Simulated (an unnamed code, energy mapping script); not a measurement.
## MnAu: exchange couplings from total energies

Wanted: the magnetic order of MnAu, its couplings and an estimate of its ordering temperature, by LDA.

Method: LDA; plane waves, collinear spin, no spin–orbit coupling, in the unnamed code.

In doubt: warnings of the run leave room for a lower electronic state (steps 2, 5, 6), so energies may not be the lowest and differences between runs may mislead.

## Step 1: Set-up

It takes space group Pm-3m (No. 221, cubic). The conventional cell has a = 3.208 Å, b = 3.208 Å, c = 3.208 Å, α = 90.00°, β = 90.00°, γ = 90.00°. Mn has 8 Au at 2.78 Å nearest. Au has 8 Mn at 2.78 Å nearest. Farther neighbours are not listed.

As a file:

```cif
data_structure
_symmetry_space_group_name_H-M 'Pm-3m'
_symmetry_Int_Tables_number 221
_cell_length_a 3.2078
_cell_length_b 3.2078
_cell_length_c 3.2078
_cell_angle_alpha 90.000
_cell_angle_beta 90.000
_cell_angle_gamma 90.000
_cell_volume 33.01
loop_
_atom_site_label
_atom_site_type_symbol
_atom_site_symmetry_multiplicity
_atom_site_Wyckoff_symbol
_atom_site_fract_x
_atom_site_fract_y
_atom_site_fract_z
_atom_site_occupancy
Mn1 Mn 1 b 0.50000 0.50000 0.50000 1
Au1 Au 1 a 0.00000 0.00000 0.00000 1
```

The cell comes from a database of computed structures, and need not be the one that the compound takes in experiment.

A plain semilocal functional is the cheapest rung. It tends to spread open shells too far.

## Step 2: Order 1: parallel, cell A of 4 atoms

Each cell gets its own parallel run on the same mesh, so that most of the mesh error cancels in the differences.

input.yaml reads:

```yaml
crystal:
  lattice:
    - [3.20775807, 0.0, 0.0]
    - [0.0, 3.20775807, 0.0]
    - [0.0, 0.0, 6.41551614]
  atoms:
    - { symbol: Mn, position: [0.5, 0.5, 0.25], spin: 3.5 }
    - { symbol: Mn, position: [0.5, 0.5, 0.75], spin: 3.5 }
    - { symbol: Au, position: [0.0, 0.0, 0.0] }
    - { symbol: Au, position: [0.0, 0.0, 0.5] }
magnetization:
  spin_polarized: true
kpoints:
  mp_grid: { grid: [12, 12, 6] }
hamiltonian:
  xc: lda
scf:
  occupations: { method: fermi_dirac, width: 0.1 }
output:
  eigenvalues: true
```

Started as:

```sh
$ dft run input.yaml --threads 4 --pin off --max-ram 8192MiB --backend cpu --events-out ev --progress --plain --runs-dir out
```

Numbers of over 12 decimals in the logs are rounded to 6 here.

The program printed:

```text
Engine: dft, aarch64-unknown-linux-gnu
Pseudopotentials: kind: paw
Pseudopotential: Mn, paw, valence charge 15, recommended cutoff 420 eV (normal), Mn.paw
Pseudopotential: Au, paw, valence charge 19, recommended cutoff 420 eV (normal), Au.paw
Functional definition: SPW92
  exchange = slater_x
  correlation = pw_c
Crystal: 4 atoms, lattice volume = 66.014 Å³
Basis set: ecut = 420 eV, 1261 PW (Γ)
Bands: 45, of which v1, the nominal top of the filled ones, is band 34 counted from 1 (33 counted from 0)
Symmetry: 32 space group operations
Space group: Pm-3m (ITA 221), of the structure as read, at distance tolerance 4.0e-5 Å
Magnetic group: BNS 221.92 (UNI 1594), of the structure as read, at distance tolerance 4.0e-5 Å
k-points: 112 of 864
Non-local potential: Mn, projectors of the file, l = 0: 3, l = 1: 2, l = 2: 3, l = 3: 1
Non-local potential: Au, projectors of the file, l = 0: 3, l = 1: 2, l = 2: 2, l = 3: 1
PAW form: soft (Blöchl's): semilocal exchange-correlation on the pseudo side does not see the compensation charge
PAW frozen core: Mn, regenerated for the run's functional, and the local potential with it (the file was generated under x = pbe(κ = 0.804, μ = 0.219515), c = pbe(β = 0.066725))
PAW frozen core: Au, regenerated for the run's functional, and the local potential with it (the file was generated under x = pbe(κ = 0.804, μ = 0.219515), c = pbe(β = 0.066725))
PAW one-centre angular grid: Mn, 590 points (default); XC on 64 Gauss nodes
PAW one-centre angular grid: Au, 590 points (default); XC on 64 Gauss nodes
Initial density: superposition of atomic densities (chi_scale 0.1, normalization cell, long waves kept (reshape's long-wave potential 0.00 eV rms))
Starting moments: Σ|m| = 7 μB on 2 of 4 sites
Initial wavefunctions: pseudopotential atomic-orbital guess
Functional: x = slater, c = lda
SCF iter   1: F=—  HF=-33419.645925 eV  |F-HF|=—  |Δ(HF+E_count)|=         —  Δρ=1.96e-1 (↑1.64e-1 ↓1.96e-1)  dr2=1.26e2  dr2_m=2.95e-1  M=6.874 μB ∫|m|=6.887 μB  β_m=0.30  ethr=3.10e-3  ⟨swp⟩=5.6  Hψ=32269  notcnv=0  defer=41
Mixer restart at iter 1: flushing history
preconditioner: auto → Kerker (q_TF=auto, 2.742 Å⁻¹)  [metal: Δε(μ)=0.002 eV  Ē_g=6.873 eV  σ=0.100 eV  W_gap=0.01  n_scr=16 (ndim 8)  ℏωp=27.4 eV  f_vac=0.000  D(μ)=8.79/eV (n_scr^D=150)]
spin=Collinear: Kerker preconditioning applied to the charge; magnetization (m = ρ↑ − ρ↓) channel mixes plain (no charge-response kernel on spin).
SCF iter   2: F=—  HF=-33413.615974 eV  |F-HF|=—  |Δ(HF+E_count)|=    6.03e0  Δρ=6.02e-2 (↑6.02e-2 ↓5.06e-2)  dr2=1.25e1  dr2_m=3.67e-1  M=7.621 μB ∫|m|=7.702 μB  β_m=0.35  ethr=3.10e-3  ⟨swp⟩=3.8  Hψ=23620  notcnv=0  defer=288
SCF iter   3: F=—  HF=-33411.675984 eV  |F-HF|=—  |Δ(HF+E_count)|=    1.94e0  Δρ=3.17e-2 (↑3.17e-2 ↓2.47e-2)  dr2=2.03e0  dr2_m=2.27e-1  M=7.766 μB ∫|m|=7.891 μB  β_m=0.52  ethr=3.10e-3  ⟨swp⟩=2.5  Hψ=17671  notcnv=0  defer=329
SCF iter   4: F=—  HF=-33411.113453 eV  |F-HF|=—  |Δ(HF+E_count)|=   5.63e-1  Δρ=1.81e-2 (↑9.82e-3 ↓1.81e-2)  dr2=2.46e-1  dr2_m=2.45e-2  M=7.902 μB ∫|m|=8.077 μB  β_m=0.62  ethr=2.99e-3  ⟨swp⟩=3.1  Hψ=18983  notcnv=0  defer=335
SCF iter   5: F=—  HF=-33411.257876 eV  |F-HF|=—  |Δ(HF+E_count)|=   1.44e-1  Δρ=1.29e-2 (↑3.51e-3 ↓1.29e-2)  dr2=1.57e-1  dr2_m=1.86e-2  M=8.005 μB ∫|m|=8.186 μB  β_m=0.81  ethr=3.62e-4  ⟨swp⟩=2.8  Hψ=19992  notcnv=0  defer=338
SCF iter   6: F=—  HF=-33411.288959 eV  |F-HF|=—  |Δ(HF+E_count)|=   3.11e-2  Δρ=5.58e-3 (↑1.19e-3 ↓5.58e-3)  dr2=3.60e-2  dr2_m=4.35e-3  M=8.059 μB ∫|m|=8.239 μB  β_m=0.91  ethr=2.32e-4  ⟨swp⟩=2.0  Hψ=13000  notcnv=0  defer=338
SCF iter   7: F=—  HF=-33411.284771 eV  |F-HF|=—  |Δ(HF+E_count)|=   4.19e-3  Δρ=2.45e-3 (↑1.15e-3 ↓2.45e-3)  dr2=4.71e-3  dr2_m=1.59e-3  M=8.061 μB ∫|m|=8.242 μB  β_m=0.82  ethr=5.30e-5  ⟨swp⟩=1.5  Hψ=11317  notcnv=0  defer=336
SCF iter   8: F=—  HF=-33411.284185 eV  |F-HF|=—  |Δ(HF+E_count)|=   5.85e-4  Δρ=1.16e-3 (↑4.75e-4 ↓1.16e-3)  dr2=1.43e-3  dr2_m=2.79e-4  M=8.061 μB ∫|m|=8.242 μB  β_m=0.91  ethr=6.93e-6  ⟨swp⟩=1.1  Hψ=10341  notcnv=0  defer=335
SCF iter   9: F=—  HF=-33411.284014 eV  |F-HF|=—  |Δ(HF+E_count)|=   1.71e-4  Δρ=3.60e-4 (↑1.19e-4 ↓3.60e-4)  dr2=1.19e-4  dr2_m=2.65e-5  M=8.062 μB ∫|m|=8.243 μB  β_m=0.95  ethr=2.10e-6  ⟨swp⟩=1.7  Hψ=11561  notcnv=0  defer=335
SCF iter  10: F=—  HF=-33411.283999 eV  |F-HF|=—  |Δ(HF+E_count)|=   1.51e-5  Δρ=2.58e-5 (↑1.67e-5 ↓2.58e-5)  dr2=6.11e-7  dr2_m=1.65e-7  M=8.062 μB ∫|m|=8.243 μB  β_m=0.98  ethr=1.75e-7  ⟨swp⟩=2.0  Hψ=13871  notcnv=0  defer=335
SCF iter  11: F=—  HF=-33411.283999 eV  |F-HF|=—  |Δ(HF+E_count)|=   4.22e-8  Δρ=3.12e-6 (↑3.12e-6 ↓2.54e-6)  dr2=1.64e-8  dr2_m=1.24e-10  M=8.062 μB ∫|m|=8.243 μB  β_m=0.99  ethr=8.99e-10  ⟨swp⟩=2.0  Hψ=14315  notcnv=0  defer=335
SCF iter  12: F=-33411.283999 eV  HF=-33411.283999 eV  |F-HF|=1.64e-9  |Δ(HF+E_count)|=   2.66e-9  Δρ=1.15e-6 (↑7.22e-7 ↓1.15e-6)  dr2=2.34e-9  dr2_m=7.60e-11  M=8.062 μB ∫|m|=8.243 μB  ethr=2.41e-11  ⟨swp⟩=8.0  Hψ=39144  notcnv=0
SCF 1 converged in 12 iterations: F = -33411.283999 eV  dr2 = 2.34e-9
  greatest PAW one-centre occupation: 1.003 electrons in one spin orbital (limit 2), on the Mn atom at site 1 (counted from 0), in its partial waves of l = 1
WARN: an SCF from antiferromagnetic starting moments (-3.86, 3.86, 0.00, 0.00 Bohr magnetons, atom by atom) was not made, by what the run has read of turns of its moments that order reads lower: the deck asks for what bars it, or types moments that do (magnetization.spin_polarized, in the input reference, names some of the keys), or the run goes by scf.lower_state_search: light, the default, which as a rule tries one only behind a close that has lost an order of both signs, or on which an open d or half-filled 4f shell of a PAW file has lost a moment that was set nearer to Hund's than to what is left; [rest of the remark cut]
SCF converged after 12 iterations
Magnetization: 8.0622 μB (38.0311 up, 29.9689 down)
Absolute magnetization: 8.2452 μB (∫|ρ↑−ρ↓|, with the PAW one-centre terms)
Spin contamination: 0.2174 ħ² per cell (⟨S²⟩ above its minimum at these occupations)
Per-site moments (μB) at R_I (Å): [(3.815116, 1.145925), (3.815116, 1.145925), (0.099068, 1.145925), (0.099068, 1.145925)]
Free energy (F): -33411.283999 eV
Harris-Foulkes:  -33411.283999 eV  (|F-HF|=1.64e-9)
Internal energy: -33411.189332 eV  (E = F + TS)
E sigma→0 (E₀):  -33411.236666 eV
Entropy (-TS):   -0.094667 eV (-23.667 meV/atom)
Fermi energy:    17.000317 eV
--- Per-component energies (eV) ---
  E_band       = -981.613323
  E_kinetic    = 1809.024994
  E_local      = -7437.040513  (includes V_loc(G=0)·N_el)
  E_nonlocal   = 664.376032
  E_hartree    = 3079.681633
  E_xc         = -675.317921
  E_vxc        = -835.533556  (∫ρ·V_xc dr)
  E_paw        = -21338.114812  (= ΣΔE_a)
  E_vpaw       = -1341.806835  (= ΣTr[D̂ρ^β])
  E_aug_tail   = 0.002659  (compensation charges beyond the density's cutoff)
  E_ewald      = -9515.614746
  E_core_change = 1.813341  (= ΣΔE_core)
  E_smearing   = -0.094667  (= −TS)
  E_closure    = -0.000000  (closes the sum)
  Σ components = -33411.283999   (vs F -33411.283999, Δ=0.00e0)
--- Band table (eV; the first three rows and the last of 224) ---
  k-point 0 ↑: bands = [... 30 lower, 14.4853, 14.8166, 14.8166, 14.8376, 15.0059, 15.6724, 15.6724, 15.6724, ... 7 higher]
  k-point 1 ↑: bands = [... 30 lower, 14.5483, 14.7644, 14.8369, 14.9497, 15.0632, 15.5695, 15.5695, 15.6358, ... 7 higher]
  k-point 2 ↑: bands = [... 30 lower, 14.7294, 14.7294, 14.8914, 15.0026, 15.2060, 15.3115, 15.3115, 15.5317, ... 7 higher]
  k-point 111 ↓: bands = [... 30 lower, 16.0542, 16.0542, 18.4492, 18.4492, 18.9856, 18.9856, 20.7026, 20.7026, ... 7 higher]
```

Run time: 14 s. Hardware: 4 threads of Arm Neoverse V1, shared host; peak memory 0.73 GiB.

Spin moment in the sphere by atom:

| atom | spin moment in the sphere (μB) |
| --- | --- |
| Mn1 | 3.82 |
| Mn2 | 3.82 |
| Au3 | 0.10 |
| Au4 | 0.10 |

The run ends ferromagnetic.

## Step 3: Compensated +− start in cell A (4 atoms)

This order reverses 2 of the 6 neighbours at 3.21 Å, 8 of the 12 neighbours at 4.54 Å and 8 of the 8 neighbours at 5.56 Å, counted for an average magnetic atom.

Edit input.yaml of step 2 so:

```diff
@@ -7,3 +7,3 @@
     - { symbol: Mn, position: [0.5, 0.5, 0.25], spin: 3.5 }
-    - { symbol: Mn, position: [0.5, 0.5, 0.75], spin: 3.5 }
+    - { symbol: Mn, position: [0.5, 0.5, 0.75], spin: -3.5 }
     - { symbol: Au, position: [0.0, 0.0, 0.0] }
```

The program printed:

```text
[...]
Crystal: 4 atoms, lattice volume = 66.014 Å³
Basis set: ecut = 420 eV, 1261 PW (Γ)
Bands: 45, of which v1, the nominal top of the filled ones, is band 34 counted from 1 (33 counted from 0)
Symmetry: 16 space group operations
[...]
k-points: 112 of 864
[...]
Starting moments: Σ|m| = 7 μB on 2 of 4 sites
Starting magnetic order: antiferromagnet; a translation exchanges its spin sublattices: spin-degenerate at every k-point
[...]
the translation (0, 0, 0.5) carries every atom to within crystal.symmetry.tolerance of an atom of its element with the starting moment reversed, but both spin channels are solved: the dense FFT box has an odd point count along it
SCF iter   1: F=—  HF=-33419.876511 eV  |F-HF|=—  |Δ(HF+E_count)|=         —  Δρ=1.79e-1 (↑1.79e-1 ↓1.79e-1)  dr2=1.26e2  dr2_m=9.99e-2  M=-0.000 μB ∫|m|=6.135 μB  β_m=0.30  ethr=3.10e-3  ⟨swp⟩=5.2  Hψ=32684  notcnv=0  defer=127
[...]
SCF iter  13: F=-33411.477848 eV  HF=-33411.477848 eV  |F-HF|=1.82e-10  |Δ(HF+E_count)|=  9.90e-10  Δρ=5.53e-7 (↑4.50e-7 ↓5.53e-7)  dr2=3.90e-10  dr2_m=2.01e-11  M=-0.000 μB ∫|m|=8.176 μB  ethr=1.21e-11  ⟨swp⟩=8.3  Hψ=38334  notcnv=0
SCF 1 converged in 13 iterations: F = -33411.477848 eV  dr2 = 3.90e-10
[...]
SCF converged after 13 iterations
Magnetization: -0.0000 μB (34.0000 up, 34.0000 down)
Absolute magnetization: 8.1948 μB (∫|ρ↑−ρ↓|, with the PAW one-centre terms)
[...]
Per-site moments (μB) at R_I (Å): [(3.827962, 1.145925), (-3.827962, 1.145925), (-6.489220630762317e-8, 1.145925), (-6.489220648847635e-8, 1.145925)]
Free energy (F): -33411.477848 eV
[...]
Internal energy: -33411.402786 eV  (E = F + TS)
E sigma→0 (E₀):  -33411.440317 eV
Entropy (-TS):   -0.075062 eV (-18.765 meV/atom)
Fermi energy:    16.991829 eV
[...]
--- Band table (eV; the first three rows and the last of 224) ---
  k-point 0 ↑: bands = [... 30 lower, 14.9850, 14.9850, 15.2923, 15.3311, 17.3296, 18.2051, 18.2051, 18.4999, ... 7 higher]
  k-point 1 ↑: bands = [... 30 lower, 14.9855, 14.9855, 15.3416, 15.7979, 17.3209, 18.1455, 18.1455, 18.5257, ... 7 higher]
  k-point 2 ↑: bands = [... 30 lower, 14.9865, 14.9865, 15.3624, 16.8266, 17.3032, 18.0329, 18.0329, 18.5492, ... 7 higher]
  k-point 111 ↓: bands = [... 30 lower, 15.2934, 15.6261, 15.9117, 15.9117, 18.4022, 18.9907, 19.4613, 19.4613, ... 7 higher]
```

Run time: 17 s. Hardware: 4 threads; peak memory 0.75 GiB; 59 s of CPU time.

Spin moment in the sphere by atom:

| atom | spin moment in the sphere (μB) |
| --- | --- |
| Mn1 | 3.83 |
| Mn2 | -3.83 |
| Au3 | 0.00 |
| Au4 | 0.00 |

The run ends antiferromagnetic, 101.83 meV a magnetic atom below the parallel order of its cell (energies taken at zero occupation width, not the printed F).

## Step 4: Run 3 (parallel; cell B, 4 atoms)

A new cell needs its own zero of energy.

This run holds the same structure in another cell (b 3.208 → 4.536 Å, c 6.416 → 4.536 Å).

input.yaml, the sections that differ from step 3:

```yaml
crystal:
  lattice:
    - [-3.20775807, 0.0, 0.0]
    - [0.0, 3.20775807, 3.20775807]
    - [0.0, 3.20775807, -3.20775807]
  atoms:
    - { symbol: Mn, position: [0.5, 0.5, 0.0], spin: 3.5 }
    - { symbol: Mn, position: [0.5, 0.0, 0.5], spin: 3.5 }
    - { symbol: Au, position: [0.0, 0.0, 0.0] }
    - { symbol: Au, position: [0.0, 0.5, 0.5] }
kpoints:
  mp_grid: { grid: [12, 9, 9] }
# magnetization, hamiltonian, scf, output: as in step 3
```

The program printed:

```text
[...]
Crystal: 4 atoms, lattice volume = 66.014 Å³
Basis set: ecut = 420 eV, 1275 PW (Γ)
Bands: 45, of which v1, the nominal top of the filled ones, is band 34 counted from 1 (33 counted from 0)
Symmetry: 32 space group operations
[...]
k-points: 105 of 972
[...]
Starting moments: Σ|m| = 7 μB on 2 of 4 sites
[...]
k-point 0 ↑: bands = [... 30 lower, 14.9334, 15.3183, 15.6730, 15.6739, 15.6739, 15.9012, 15.9012, 16.1086, ... 7 higher]
  k-point 1 ↑: bands = [... 30 lower, 14.8968, 15.1529, 15.5456, 15.5790, 15.6109, 15.6800, 15.8105, 15.8938, ... 7 higher]
  k-point 2 ↑: bands = [... 30 lower, 14.8268, 14.9077, 15.0183, 15.2317, 15.3224, 15.5651, 15.6980, 15.8726, ... 7 higher]
  k-point 104 ↓: bands = [... 30 lower, 16.5163, 16.8127, 17.9960, 18.0361, 18.7920, 18.8093, 18.9445, 18.9451, ... 7 higher]
[key lines of the parts left out:]
SCF converged after 12 iterations
Magnetization: 8.0700 μB (38.0350 up, 29.9650 down)
Free energy (F): -33411.286374 eV
Fermi energy:    17.004148 eV
```

It took 12 s on 4 threads; peak memory 0.71 GiB.

The run ends ferromagnetic. For each magnetic atom its energy differs from the parallel run of the first cell by -2.10 meV, an error that one common reference would have brought in.

## Step 5: Compensated +− start in cell B (4 atoms)

This order reverses 4 of the 6 neighbours at 3.21 Å, 8 of the 12 neighbours at 4.54 Å and 0 of the 8 neighbours at 5.56 Å, counted for an average magnetic atom.

Edit input.yaml of step 4 so:

```diff
@@ -7,3 +7,3 @@
     - { symbol: Mn, position: [0.5, 0.5, 0.0], spin: 3.5 }
-    - { symbol: Mn, position: [0.5, 0.0, 0.5], spin: 3.5 }
+    - { symbol: Mn, position: [0.5, 0.0, 0.5], spin: -3.5 }
     - { symbol: Au, position: [0.0, 0.0, 0.0] }
```

The program printed:

```text
[...]
Crystal: 4 atoms, lattice volume = 66.014 Å³
Basis set: ecut = 420 eV, 1275 PW (Γ)
Bands: 45, of which v1, the nominal top of the filled ones, is band 34 counted from 1 (33 counted from 0)
Symmetry: 16 space group operations
[...]
k-points: 105 of 972
[...]
Starting moments: Σ|m| = 7 μB on 2 of 4 sites
[...]
k-point 0 ↑: bands = [... 30 lower, 15.8069, 15.8069, 16.3247, 16.3247, 17.1168, 17.8334, 18.2702, 18.7509, ... 7 higher]
  k-point 1 ↑: bands = [... 30 lower, 15.6968, 15.7228, 15.8063, 16.5779, 17.3522, 17.8044, 18.3443, 18.6418, ... 7 higher]
  k-point 2 ↑: bands = [... 30 lower, 15.0419, 15.4169, 15.8049, 17.0173, 17.3886, 17.7374, 18.3840, 18.6336, ... 7 higher]
  k-point 104 ↓: bands = [... 30 lower, 15.5859, 15.9241, 16.2146, 16.5367, 16.6738, 17.2478, 17.5877, 18.1395, ... 7 higher]
[key lines of the parts left out:]
SCF converged after 12 iterations
Magnetization: 0.0000 μB (34.0000 up, 34.0000 down)
Free energy (F): -33411.143559 eV
Fermi energy:    17.070216 eV
```

Run time: 8.6 s. Hardware: 4 threads; peak memory 0.69 GiB; 33 s of CPU time.

The run ends antiferromagnetic, 79.08 meV a magnetic atom above the parallel order of its cell (energies taken at zero occupation width, not the printed F).

## Step 6: Parallel start in cell C (4 atoms)

The parallel order again, as the reference for this cell.

This run holds the same structure in another cell (a 3.208 → 4.536 Å, α 90.0 → 60.0°, β 90.0 → 60.0°, γ 90.0 → 60.0°).

input.yaml, the sections that differ from step 5:

```yaml
crystal:
  lattice:
    - [-3.20775807, 0.0, -3.20775807]
    - [0.0, -3.20775807, -3.20775807]
    - [-3.20775807, -3.20775807, 0.0]
  atoms:
    - { symbol: Mn, position: [0.25, 0.25, 0.25], spin: 3.5 }
    - { symbol: Mn, position: [0.75, 0.75, 0.75], spin: 3.5 }
    - { symbol: Au, position: [0.5, 0.5, 0.5] }
    - { symbol: Au, position: [0.0, 0.0, 0.0] }
kpoints:
  mp_grid: { grid: [10, 10, 10] }
# magnetization, hamiltonian, scf, output: as in step 5
```

The program printed:

```text
[...]
Crystal: 4 atoms, lattice volume = 66.014 Å³
Basis set: ecut = 420 eV, 1243 PW (Γ)
Bands: 45, of which v1, the nominal top of the filled ones, is band 34 counted from 1 (33 counted from 0)
Symmetry: 96 space group operations
[...]
k-points: 47 of 1000
[...]
Starting moments: Σ|m| = 7 μB on 2 of 4 sites
[...]
k-point 0 ↑: bands = [... 30 lower, 14.8153, 14.8153, 15.3421, 15.3421, 15.6719, 15.6719, 15.6719, 20.0641, ... 7 higher]
  k-point 1 ↑: bands = [... 30 lower, 14.7997, 14.7997, 15.3237, 15.3237, 15.4781, 15.6386, 15.6386, 19.7349, ... 7 higher]
  k-point 2 ↑: bands = [... 30 lower, 14.7683, 14.7683, 15.0333, 15.2695, 15.2695, 15.5459, 15.5459, 18.7014, ... 7 higher]
  k-point 46 ↓: bands = [... 30 lower, 17.3073, 17.5600, 17.6216, 17.6849, 18.0380, 18.4346, 18.5130, 18.6609, ... 7 higher]
[key lines of the parts left out:]
SCF converged after 12 iterations
Magnetization: 8.0907 μB (38.0454 up, 29.9546 down)
Free energy (F): -33411.284257 eV
Fermi energy:    17.004015 eV
```

Run time: 6.1 s. Hardware: 4 threads; peak memory 0.54 GiB.

The run ends ferromagnetic. For each magnetic atom its energy differs from the parallel run of the first cell by -0.35 meV, an error that one common reference would have brought in.

## Step 7: Compensated +− start in cell C (4 atoms)

This order reverses 6 of the 6 neighbours at 3.21 Å, 0 of the 12 neighbours at 4.54 Å and 8 of the 8 neighbours at 5.56 Å, counted for an average magnetic atom.

Edit input.yaml of step 6 so:

```diff
@@ -7,3 +7,3 @@
     - { symbol: Mn, position: [0.25, 0.25, 0.25], spin: 3.5 }
-    - { symbol: Mn, position: [0.75, 0.75, 0.75], spin: 3.5 }
+    - { symbol: Mn, position: [0.75, 0.75, 0.75], spin: -3.5 }
     - { symbol: Au, position: [0.5, 0.5, 0.5] }
```

The program printed:

```text
[...]
Crystal: 4 atoms, lattice volume = 66.014 Å³
Basis set: ecut = 420 eV, 1243 PW (Γ)
Bands: 45, of which v1, the nominal top of the filled ones, is band 34 counted from 1 (33 counted from 0)
Symmetry: 48 space group operations
[...]
k-points: 47 of 1000
[...]
Starting moments: Σ|m| = 7 μB on 2 of 4 sites
[...]
k-point 0 ↑: bands = [... 30 lower, 14.9775, 14.9775, 17.5396, 17.5396, 17.5396, 18.2978, 18.2978, 20.0917, ... 7 higher]
  k-point 1 ↑: bands = [... 30 lower, 14.9628, 14.9628, 17.2155, 17.5363, 17.5363, 18.2619, 18.2619, 20.1578, ... 7 higher]
  k-point 2 ↑: bands = [... 30 lower, 14.9396, 14.9396, 16.5053, 17.5150, 17.5150, 18.1825, 18.1825, 19.8739, ... 7 higher]
  k-point 46 ↓: bands = [... 30 lower, 15.2933, 15.3145, 15.4498, 15.5088, 15.6457, 17.8734, 18.0762, 18.1705, ... 7 higher]
[key lines of the parts left out:]
SCF converged after 12 iterations
Magnetization: 0.0000 μB (34.0000 up, 34.0000 down)
Free energy (F): -33411.489749 eV
Fermi energy:    16.932056 eV
```

Elapsed: 4.3 s, on 4 threads; peak memory 0.54 GiB.

The run ends antiferromagnetic, 105.07 meV a magnetic atom below the parallel order of its cell (energies taken at zero occupation width, not the printed F).

[end of part 1 of 2]

[Logs and program files are shortened in this print: banners, set-up blocks, solver, clock and traceback lines can be left out without a mark of their own.]

[Logs are printed without paths, hosts, clocks, repeated set-up lines and the standing remarks that a program may print on its own settings, such as how far it seeks lower states.]

[Hosts, paths, dates, database ids (printed as entryN), source tags and the programs' standing remarks are cut or masked in the printed files.]

[Where a cell is said to come from a database of computed structures, the database is the Materials Project.]
